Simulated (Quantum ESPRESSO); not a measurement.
# Zn (Zinc): functionals and potentials for phonons

Aim: how far do the phonons of Zn (Zinc) hang on the functional and the potentials?

Calculated with Quantum ESPRESSO 7.5; DFT LDA, scalar-relativistic, plane waves, PseudoDojo norm-conserving pseudopotentials.

The database entry behind the starting cell differs from later determinations by our own check (about 0.3 % long), so it need not match the best structure at ambient conditions.

## 1. The starting structure

It takes space group P6_3/mmc (No. 194, hexagonal). Conventional cell: a = 2.670 Å, b = 2.670 Å, c = 4.966 Å, α = 90.00°, β = 90.00°, γ = 120.00°. Nearest to Zn lie 12 Zn at 2.67 to 2.92 Å.

## 2. A first look

Before anything dear is run, a loose run with smearing shows whether this is a metal and how far the cell is from rest.

probe.in

```
 &control
    calculation='scf',
    prefix='x',
    outdir='./tmp',
    pseudo_dir='./pseudo',
    tprnfor=.true.,
    tstress=.true.,
    verbosity='high',
 /
 &system
    ibrav=0,
    nat=2,
    ntyp=1,
    ecutwfc=84.0,
    occupations='smearing',
    smearing='gaussian',
    degauss=0.01,
 /
 &electrons
    conv_thr=1.0d-07,
    mixing_beta=0.7,
    electron_maxstep=100,
 /
ATOMIC_SPECIES
 Zn     65.3800  Zn.upf
CELL_PARAMETERS angstrom
     2.670000000    0.000000000    0.000000000
    -1.335000000    2.312287828    0.000000000
     0.000000000    0.000000000    4.966000000
ATOMIC_POSITIONS crystal
 Zn     0.333333333   0.666666667   0.250000000
 Zn     0.666666667   0.333333333   0.750000000
K_POINTS automatic
 9 9 4 0 0 0
```

On the command line:

```bash
OMP_NUM_THREADS=1 mpirun -n 8 pw.x -nk 8 -in probe.in > probe.out
```

Log:

```text
[banners, grids, parts of the stress and lines that vanish by symmetry left out]
Program PWSCF v.7.5
     Message from routine setup:
     using ibrav=0 with symmetry is DISCOURAGED, use correct ibrav instead
[...]
kinetic-energy cutoff     =      84.0000  Ry
     charge density cutoff     =     336.0000  Ry
     scf convergence threshold =      1.0E-07
[...]
Exchange-correlation= SLA  PW   NOGX NOGC
                           (   1   4   0   0   0   0   0)
[...]
24 Sym. Ops., with inversion, found (12 have fractional translation)
[...]
(     0          1          0      )
                  (     0          0          1      )
[...]
(  0.0000000  1.0000000  0.0000000 )
                  (  0.0000000  0.0000000  1.0000000 )
[...]
(     0         -1          0      )       ( -0.0000000 )
[...]
(  0.0000000  0.0000000  1.0000000 )
[...]
(    -1          0          0      )
                  (     0          0          1      )
[...]
( -0.8660254 -0.5000000  0.0000000 )
                  (  0.0000000  0.0000000  1.0000000 )
[...]
number of k points=    36  Gaussian smearing, width (Ry)=  0.0100
[...]
End of self-consistent calculation
[...]
the Fermi energy is    14.6512 ev
!    total energy              =    -835.67065766 Ry
[...]
convergence has been achieved in   6 iterations
[...]
atom    1 type  1   force =    -0.00000000    0.00000000    0.00000000
     atom    2 type  1   force =     0.00000000   -0.00000000    0.00000000
[...]
Total force =     0.000000     Total SCF correction =     0.000000
[...]
total   stress  (Ry/bohr**3)                   (kbar)     P=      -89.29
[...]
XML data file, charge density, pseudopotentials, collected wavefunctions

   JOB DONE.
```

Elapsed: 4.3 s, on 8 MPI ranks of Arm Neoverse V1, shared host; 34 s of CPU time.

Read from the output:

- volume per atom: 15.33 Å³
- pressure: -8.929 GPa
- gap on the k-mesh: 0 eV

No gap opens on this mesh, so smearing is kept; the start stands at -8.9 GPa.

## 3. Relaxation

The relaxation runs at a cutoff a fifth above that of the response, since stress converges more slowly with the basis than frequencies do. Forces and stress are brought to rest with tight thresholds.

relax.in

```
 &control
    calculation='vc-relax',
    prefix='x',
    outdir='./tmp',
    pseudo_dir='./pseudo',
    tprnfor=.true.,
    tstress=.true.,
    forc_conv_thr=2.0d-05,
    etot_conv_thr=1.0d-07,
    nstep=40,
 /
 &system
    ibrav=0,
    nat=2,
    ntyp=1,
    ecutwfc=101,
    occupations='smearing',
    smearing='mv',
    degauss=0.02,
 /
 &electrons
    conv_thr=1.0d-11,
    mixing_beta=0.7,
    electron_maxstep=100,
 /
 &ions
 /
 &cell
    press_conv_thr=0.2,
 /
ATOMIC_SPECIES
 Zn     65.3800  Zn.upf
CELL_PARAMETERS angstrom
     2.670000000    0.000000000    0.000000000
    -1.335000000    2.312287828    0.000000000
     0.000000000    0.000000000    4.966000000
ATOMIC_POSITIONS crystal
 Zn     0.333333333   0.666666667   0.250000000
 Zn     0.666666667   0.333333333   0.750000000
K_POINTS automatic
 15 15 8 0 0 0
```

On the command line:

```bash
OMP_NUM_THREADS=1 mpirun -n 8 pw.x -nk 8 -in relax.in > relax.out
```

Log:

```text
[banners, grids, parts of the stress and lines that vanish by symmetry left out]
[banner, memory and clock lines left out]
Program PWSCF v.7.5

[...]
kinetic-energy cutoff     =     101.0000  Ry
     charge density cutoff     =     404.0000  Ry
     scf convergence threshold =      1.0E-11
[...]
energy convergence thresh.=      1.0E-07
     force convergence thresh. =      2.0E-05
     press convergence thresh. =      2.0E-01
     Exchange-correlation= SLA  PW   NOGX NOGC
                           (   1   4   0   0   0   0   0)
[...]
24 Sym. Ops., with inversion, found (12 have fractional translation)
[...]
number of k points=   135  Marzari-Vanderbilt smearing, width (Ry)=  0.0200
[...]
End of self-consistent calculation
[...]
the Fermi energy is    14.4661 ev
!    total energy              =    -835.67383700 Ry
[...]
convergence has been achieved in  11 iterations
[...]
atom    1 type  1   force =     0.00000000    0.00000000    0.00000000
     atom    2 type  1   force =     0.00000000    0.00000000    0.00000000
     Total force =     0.000000     Total SCF correction =     0.000000
[...]
total   stress  (Ry/bohr**3)                   (kbar)     P=      -95.63
[...]
number of bfgs steps    =   0
[...]
CELL_PARAMETERS (angstrom)
[...]
ATOMIC_POSITIONS (crystal)
Zn               0.3333333330        0.6666666670        0.2500000000
Zn               0.6666666670        0.3333333330        0.7500000000
[...]
New effective cutoffs (rho, wfc):  419.70  105.18
[...]
End of self-consistent calculation
[...]
the Fermi energy is    15.3820 ev
!    total energy              =    -835.67992513 Ry
[...]
convergence has been achieved in   8 iterations
[...]
atom    1 type  1   force =     0.00000000    0.00000000    0.00000000
     atom    2 type  1   force =     0.00000000    0.00000000    0.00000000
     Total force =     0.000000     Total SCF correction =     0.000000
[...]
total   stress  (Ry/bohr**3)                   (kbar)     P=      -61.86
[...]
number of bfgs steps    =   1
[...]
CELL_PARAMETERS (angstrom)
[...]
ATOMIC_POSITIONS (crystal)
Zn               0.3333333330        0.6666666670        0.2500000000
Zn               0.6666666670        0.3333333330        0.7500000000
[...]
New effective cutoffs (rho, wfc):  446.59  111.96
[...]
End of self-consistent calculation
[...]
the Fermi energy is    16.7321 ev
!    total energy              =    -835.68308746 Ry
[...]
convergence has been achieved in   9 iterations
[...]
atom    1 type  1   force =     0.00000000   -0.00000000    0.00000000
     atom    2 type  1   force =    -0.00000000    0.00000000   -0.00000000
     Total force =     0.000000     Total SCF correction =     0.000000
[...]
total   stress  (Ry/bohr**3)                   (kbar)     P=       14.04
[...]
number of bfgs steps    =   2
[...]
CELL_PARAMETERS (angstrom)
[...]
ATOMIC_POSITIONS (crystal)
[...]
New effective cutoffs (rho, wfc):  442.90  111.04
[...]
End of self-consistent calculation
[...]
the Fermi energy is    16.5014 ev
!    total energy              =    -835.68318193 Ry
[...]
the Fermi energy is    16.4433 ev
!    total energy              =    -835.68323099 Ry
[...]
convergence has been achieved in   6 iterations
[...]
atom    1 type  1   force =     0.00000000   -0.00000000    0.00000000
     atom    2 type  1   force =    -0.00000000    0.00000000   -0.00000000
     Total force =     0.000000     Total SCF correction =     0.000000
[...]
total   stress  (Ry/bohr**3)                   (kbar)     P=        0.53
[...]
number of bfgs steps    =   5
[...]
New effective cutoffs (rho, wfc):  444.79  111.53
[...]
the Fermi energy is    16.3893 ev
!    total energy              =    -835.68325433 Ry
[...]
convergence has been achieved in   7 iterations
[...]
atom    1 type  1   force =     0.00000000    0.00000000   -0.00000000
     atom    2 type  1   force =    -0.00000000   -0.00000000    0.00000000
     Total force =     0.000000     Total SCF correction =     0.000000
[...]
total   stress  (Ry/bohr**3)                   (kbar)     P=        0.25
[...]
number of bfgs steps    =   6
[...]
New effective cutoffs (rho, wfc):  445.43  111.70
[...]
the Fermi energy is    16.3490 ev
!    total energy              =    -835.68325961 Ry
[...]
convergence has been achieved in   6 iterations
[...]
atom    1 type  1   force =     0.00000000    0.00000000   -0.00000000
     atom    2 type  1   force =    -0.00000000   -0.00000000    0.00000000
     Total force =     0.000000     Total SCF correction =     0.000000
[...]
total   stress  (Ry/bohr**3)                   (kbar)     P=        0.01
[...]
number of bfgs steps    =   7
[...]
small trust_radius: resetting bfgs history
[...]
CELL_PARAMETERS (angstrom)
[...]
ATOMIC_POSITIONS (crystal)
[...]
New effective cutoffs (rho, wfc):  445.43  111.70
[...]
End of self-consistent calculation
[...]
the Fermi energy is    16.3489 ev
!    total energy              =    -835.68325961 Ry
[...]
convergence has been achieved in   2 iterations
[...]
atom    1 type  1   force =     0.00000000    0.00000000   -0.00000000
     atom    2 type  1   force =    -0.00000000   -0.00000000    0.00000000
     Total force =     0.000000     Total SCF correction =     0.000000
[...]
total   stress  (Ry/bohr**3)                   (kbar)     P=        0.00
[...]
bfgs converged in   9 scf cycles and   8 bfgs steps
[...]
End of BFGS Geometry Optimization
     Final enthalpy           =    -835.6832596100 Ry
     File ./tmp/x.bfgs deleted, as requested
[...]
CELL_PARAMETERS (angstrom)
[...]
ATOMIC_POSITIONS (crystal)
Zn               0.3333333330        0.6666666670        0.2500000000
Zn               0.6666666670        0.3333333330        0.7500000000
[...]
Final scf calculation at the relaxed structure.
[...]
kinetic-energy cutoff     =     101.0000  Ry
     charge density cutoff     =     404.0000  Ry
     scf convergence threshold =      1.0E-13
[...]
press convergence thresh. =      2.0E-01
     Exchange-correlation= SLA  PW   NOGX NOGC
                           (   1   4   0   0   0   0   0)
[...]
24 Sym. Ops., with inversion, found (12 have fractional translation)
[...]
number of k points=   135  Marzari-Vanderbilt smearing, width (Ry)=  0.0200
[...]
End of self-consistent calculation
[...]
the Fermi energy is    16.3489 ev
!    total energy              =    -835.68325307 Ry
[...]
convergence has been achieved in  12 iterations
[...]
atom    1 type  1   force =    -0.00000000   -0.00000000    0.00000000
     atom    2 type  1   force =     0.00000000    0.00000000   -0.00000000
     Total force =     0.000000     Total SCF correction =     0.000000
[...]
total   stress  (Ry/bohr**3)                   (kbar)     P=        0.04
[...]
XML data file, charge density, pseudopotentials, collected wavefunctions
```

Elapsed: 3 min, on 8 MPI ranks.

The steps of the relaxation:

```csv
step,energy less that of the first step (eV),largest force (eV/Å),pressure (GPa),volume (Å³)
1,0.0000,0.0000,-9.56,30.66
2,-0.0828,0.0000,-6.19,29.19
3,-0.1259,0.0000,1.40,27.18
4,-0.1271,0.0000,0.07,27.49
5,-0.1275,0.0000,0.07,27.50
6,-0.1278,0.0000,0.05,27.54
7,-0.1281,0.0000,0.03,27.59
8,-0.1282,0.0000,0.00,27.62
9,-0.1282,0.0000,0.00,27.62
10,-0.1281,0.0000,0.00,27.62
```

| conventional cell, symmetrised | before | after | change |
| --- | --- | --- | --- |
| a (Å) | 2.670 | 2.539 | -4.9 % |
| b (Å) | 2.670 | 2.539 | -4.9 % |
| c (Å) | 4.966 | 4.949 | -0.3 % |
| volume (Å³/atom) | 15.33 | 13.81 | -9.9 % |

Final coordinates:

```
CELL_PARAMETERS angstrom
2.53879 0.00000 0.00000
-1.26940 2.19866 0.00000
0.00000 0.00000 4.94874
ATOMIC_POSITIONS crystal
Zn 0.33333 0.66667 0.25000
Zn 0.66667 0.33333 0.75000
```

The last row of the table of steps is pw.x's closing run on a basis chosen anew for the final cell, so its energy can jump.

Numbers from this step:

| Property | Result |
| --- | --- |
| volume per atom | 13.81 Å³ |
| pressure | 0.004 GPa |

The volume changes by -9.9 % from the cell with which this run began.

## 4. Ground state

Perturbation theory inherits every error of the wavefunctions, so the threshold is set near the limit of the arithmetic. Smearing stays on, as the first look found no gap above 0.3 eV.

scf.in

```
 &control
    calculation='scf',
    prefix='x',
    outdir='./tmp',
    pseudo_dir='./pseudo',
    tprnfor=.true.,
    tstress=.true.,
 /
 &system
    ibrav=0,
    nat=2,
    ntyp=1,
    ecutwfc=84.0,
    occupations='smearing',
    smearing='mv',
    degauss=0.02,
 /
 &electrons
    conv_thr=1.0d-12,
    mixing_beta=0.7,
    electron_maxstep=100,
 /
ATOMIC_SPECIES
 Zn     65.3800  Zn.upf
CELL_PARAMETERS angstrom
     2.538791680    0.000000000    0.000000000
    -1.269395840    2.198658090    0.000000000
     0.000000000    0.000000000    4.948743795
ATOMIC_POSITIONS crystal
 Zn     0.333333333   0.666666667   0.250000000
 Zn     0.666666667   0.333333333   0.750000000
K_POINTS automatic
 16 16 8 0 0 0
```

On the command line:

```bash
OMP_NUM_THREADS=1 mpirun -n 8 pw.x -nk 8 -in scf.in > scf.out
```

Log:

```text
[banners, grids, parts of the stress and lines that vanish by symmetry left out]
[banner, memory and clock lines left out]
Program PWSCF v.7.5

[...]
kinetic-energy cutoff     =      84.0000  Ry
     charge density cutoff     =     336.0000  Ry
     scf convergence threshold =      1.0E-12
[...]
Exchange-correlation= SLA  PW   NOGX NOGC
                           (   1   4   0   0   0   0   0)
[...]
24 Sym. Ops., with inversion, found (12 have fractional translation)
[...]
number of k points=   150  Marzari-Vanderbilt smearing, width (Ry)=  0.0200
[...]
End of self-consistent calculation
[...]
the Fermi energy is    16.3406 ev
!    total energy              =    -835.68228210 Ry
[...]
convergence has been achieved in  11 iterations
[...]
atom    1 type  1   force =     0.00000000   -0.00000000    0.00000000
     atom    2 type  1   force =     0.00000000    0.00000000    0.00000000
     Total force =     0.000000     Total SCF correction =     0.000000
[...]
total   stress  (Ry/bohr**3)                   (kbar)     P=        1.46
[...]
XML data file, charge density, pseudopotentials, collected wavefunctions
```

The job ended after 21 s (8 MPI ranks).

Numbers from this step:

```
pressure : 0.1457 GPa
```

The cell stands at 0.15 GPa, close enough for phonons.

(Part 1 of 3 ends here.)

[Host names and launcher messages were left out of these logs when they were recorded.]

[Logs are printed without paths, hosts, clocks, repeated set-up lines and the standing remarks that a program may print on its own settings, such as how far it seeks lower states.]

[Hosts, paths, dates, database ids (printed as entryN), source tags and the programs' standing remarks are cut or masked in the printed files.]
